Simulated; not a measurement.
# Exchange couplings of Eu₂PBr from two antiparallel arrangements, tested on a third

Spin models of a magnetic semiconductor need exchange couplings, and a common way to get them is to turn some moments over in a calculation and read the couplings from the energy differences. For Eu₂PBr we ask what two such differences give for the two nearest Eu–Eu shells, and whether the couplings predict the energy of an arrangement that was not fitted.

## From spin energies to couplings

Let each Eu moment have a fixed length and a direction given by a unit vector $\mathbf e_i$. If the energy depends on the directions only through pairs,

$$E=-\sum_{i\neq j}J_{ij}\,\mathbf e_i\cdot\mathbf e_j ,$$

where every pair is counted twice and $J>0$ favours parallel moments. The parallel state then has the energy $-\sum_n z_nJ_n$ per Eu atom, with $z_n$ neighbours in shell $n$. Turning one neighbour over changes $\mathbf e_i\cdot\mathbf e_j$ from $+1$ to $-1$. An arrangement $X$ with $n_{Xn}$ antiparallel neighbours in shell $n$ therefore costs, per Eu atom,

$$\Delta E_X=2\sum_n n_{Xn}J_n .$$

Two approximations have entered: rigid moments, and pair couplings that are the same in every arrangement. The third is to keep only two shells, so that two energies fix two unknowns.

## Energies and neighbour counts

| quantity | symbol | value | unit | origin |
| --- | --- | --- | --- | --- |
| energy of arrangement A (4 atoms in the cell) less the parallel state, per Eu atom | $\Delta E_A$ | −1.982 | meV | computed [1] |
| energy of arrangement B (8 atoms in the cell) less the parallel state, per Eu atom | $\Delta E_B$ | 3.050 | meV | computed [1] |
| moment on Eu in the parallel state (atomic sphere) | $m$ | 6.87 | μB | computed [1] |
| largest change of the moment between the arrangements | $\delta m$ | 0.20 | % | computed [1] |

[1] Computed: unnamed code, PBEsol+U (U − J: Eu 6 eV), smearing 0.15 eV, collinear, self-consistent, no spin-orbit coupling.

Constants: $k_B$ = 8.6173×10⁻⁵ eV/K.

The moment changes by at most 0.20 % between the arrangements, which supports the first approximation. It is also close to the seven Bohr magnetons of a half-filled 4f shell.

All energies here, including the reference for C, are extrapolated to zero smearing by adding half of the entropy term to the free energy. That correction is made for metals, whereas all four states have a gap. It differs from state to state and so enters the energy differences: without it $\Delta E_A$ keeps its sign but loses a considerable part of its size. Neither version is exactly the energy without smearing, and runs with a narrower smearing were left out.

Eu–Eu shells and the mean number of antiparallel neighbours of one Eu atom in each arrangement (counted from the cells):

| shell | distance (Å) | neighbours z | antiparallel in A | antiparallel in B | antiparallel in C |
| --- | --- | --- | --- | --- | --- |
| 1 | 3.997 | 3 | 3 | 2 | 1 |
| 2 | 4.385 | 6 | 0 | 4 | 4 |
| 3 | 4.910 | 3 | 3 | 2 | 2 |

## The two couplings

Arrangements A and B give

$$\Delta E_A=2(3J_1+0\,J_2),\qquad \Delta E_B=2(2J_1+4J_2).$$

The determinant of the counts is

$$D=3\times4-0\times2=12 ,$$

and the solution is

$$J_1=\frac{4\,\Delta E_A-0\,\Delta E_B}{2D}=\frac{-7.928\ \text{meV}}{24}=-0.3303\ \text{meV},$$

$$J_2=\frac{3\,\Delta E_B-2\,\Delta E_A}{2D}=\frac{(9.150+3.964)\ \text{meV}}{24}=0.5464\ \text{meV}.$$

The fit thus makes the nearest shell weakly antiparallel and the second shell parallel. Both signs stay the same if the free energies are used without the smearing correction. The size of $J_1$ is much less certain than its four digits suggest, because $J_1=\Delta E_A/6$ shrinks in proportion to $\Delta E_A$; $J_2$ hardly moves.

Many papers write $H=\sum J'\,\mathbf S_i\cdot\mathbf S_j$ with each pair counted once. Equating the energy of one pair, $J'S^2=-2J$, and taking $S=m/2$ with $m$ in Bohr magnetons, we have

$$J_1'=-\frac{2\times(-0.3303\ \text{meV})}{(6.87/2)^2}=0.0560\ \text{meV}.$$

The positive sign now means antiparallel, and the size is as uncertain as that of $J_1$.

In mean-field theory a classical moment feels $2\sum_n z_nJ_n$ times the mean direction of its neighbours, and its linear response carries a factor $1/3$. The Curie–Weiss temperature follows. It inherits the uncertainty of $J_1$, so its last digits carry no weight:

$$\theta=\frac{2(3J_1+6J_2)}{3k_B}
=\frac{2(-0.9909+3.278)\times10^{-3}\ \text{eV}}{3\times8.6173\times10^{-5}\ \text{eV/K}}=17.7\ \text{K}.$$

## The arrangement left out

Arrangement C has one antiparallel neighbour in the first shell and four in the second:

$$\Delta E_C=2\,[1\times(-0.3303)+4\times0.5464]\ \text{meV}=3.711\ \text{meV}.$$

B and C differ in the two fitted shells by a single first-shell neighbour, so the prediction is $\Delta E_B-2J_1=\Delta E_B-\Delta E_A/3$. An error of 1 meV in $\Delta E_B$ passes on in full, and one in $\Delta E_A$ by a third.

| quantity | by hand | reference | unit | hand value less reference |
| --- | --- | --- | --- | --- |
| energy of arrangement C (8 atoms in the cell) less the parallel state, per Eu atom | 3.711 | −2.805 (a) | meV | +6.52 |

(a) Full calculation, as in [1].

The prediction is too high by 6.52 meV and has the wrong sign. The model makes C the highest of the four states, whereas the full calculation at the same level makes it the lowest. The smearing correction doesn't explain this: without it the prediction and the reference each move by far less than the miss, and both rankings of C remain.

## What the two shells leave out

The third shell is the first suspect. In A and in B it has as many antiparallel neighbours as the first, so the fitted $J_1$ is really the sum $J_1+J_3$. B and C have equal counts in the second and third shells, so a three-shell model requires $2J_1=\Delta E_B-\Delta E_C\approx5.9$ meV. That means a $J_1$ of roughly $+3$ meV and a $J_3$ of roughly $-3$ meV, two large couplings that almost cancel. For compact 4f moments this is hard to believe.

A better candidate lies farther out. The structure is a layered relative of rock salt, with Eu layers separated in turn by phosphide and bromide. The narrower gap, which holds the first shell, is the phosphide one, as the small moments induced on the anions in the full calculation confirm. Across it each Eu also has three partners at roughly 6 Å, joined to it by a straight Eu–P–Eu bridge. Such bridges commonly carry antiparallel superexchange.

Their counts follow from the table. In B and C the signs within a layer alternate from row to row. If the three first-shell neighbours sit at $\mathbf p_1,\mathbf p_2,\mathbf p_3$ with signs $s_1,s_2,s_3$, the bridged partners sit at $\mathbf p_1+\mathbf p_2-\mathbf p_3$ and its two permutations. Row numbers add in the same way, so all three partners have the sign $s_1s_2s_3$. Hence none is antiparallel in B and all three are in C. In A, where whole layers alternate, all three are antiparallel too.

With a coupling $K$ for these bridges, and $J_3$ set aside,

$$\Delta E_A=6(J_1+K),\quad \Delta E_B=4J_1+8J_2,\quad \Delta E_C=2J_1+8J_2+6K .$$

Rough values $J_1\approx0.5$, $J_2\approx0.1$ and $K\approx-0.8$ meV give about $-1.8$, $2.8$ and $-3.0$ meV, close to all three computed energies. Three couplings can always be fitted to three energies, so the argument rests on their moderate size and sensible signs, which also come out of the free energies without the smearing correction. It makes the missing bridge the likely main cause of the miss.

A switch between different 4f occupations, a common danger in calculations with $U$, is not at work here: the full calculation keeps the 4f shell half-filled with parallel spins in all four arrangements, which leaves no choice of orbitals.

The two fitted numbers are therefore effective sums that reproduce A and B, and should not be used as the couplings of the two nearest shells. The Curie–Weiss temperature suffers as well: the rough values with the bridge put it within a few kelvin of zero, so close that the treatment of the smearing decides its sign.

## A rule of thumb

Before fitting, count the antiparallel neighbours in every plausible exchange path, including straight anion bridges beyond the nearest shells. Paths whose counts keep the same ratio in all fitted arrangements come out only as a weighted sum, and an arrangement that breaks the ratio will expose them. The rule holds for rigid collinear moments with pair couplings; the counts show which couplings are mixed, while their sizes must come from further energies. Where the differences are only a few meV and the states have a gap, the smearing should also be narrowed until the differences no longer change, a test that is still missing here.

Measured cost of this study's runs, whether or not they are used above (SCF, PBEsol+U, spin-polarised, Eu2PBr, cutoff 420 eV), all on 2 threads of Arm Neoverse V1, shared host:

| atoms | k-mesh | runs | wall time |
| --- | --- | --- | --- |
| 4 | 10×10×10 | 2 | 1.7 to 2.6 min each |
| 8 | 10×5×10 | 1 | 5.3 min |
| 8 | 10×10×5 | 1 | 4.7 min |

[Starting structures of one or more of these runs were taken from the Crystallography Open Database.]
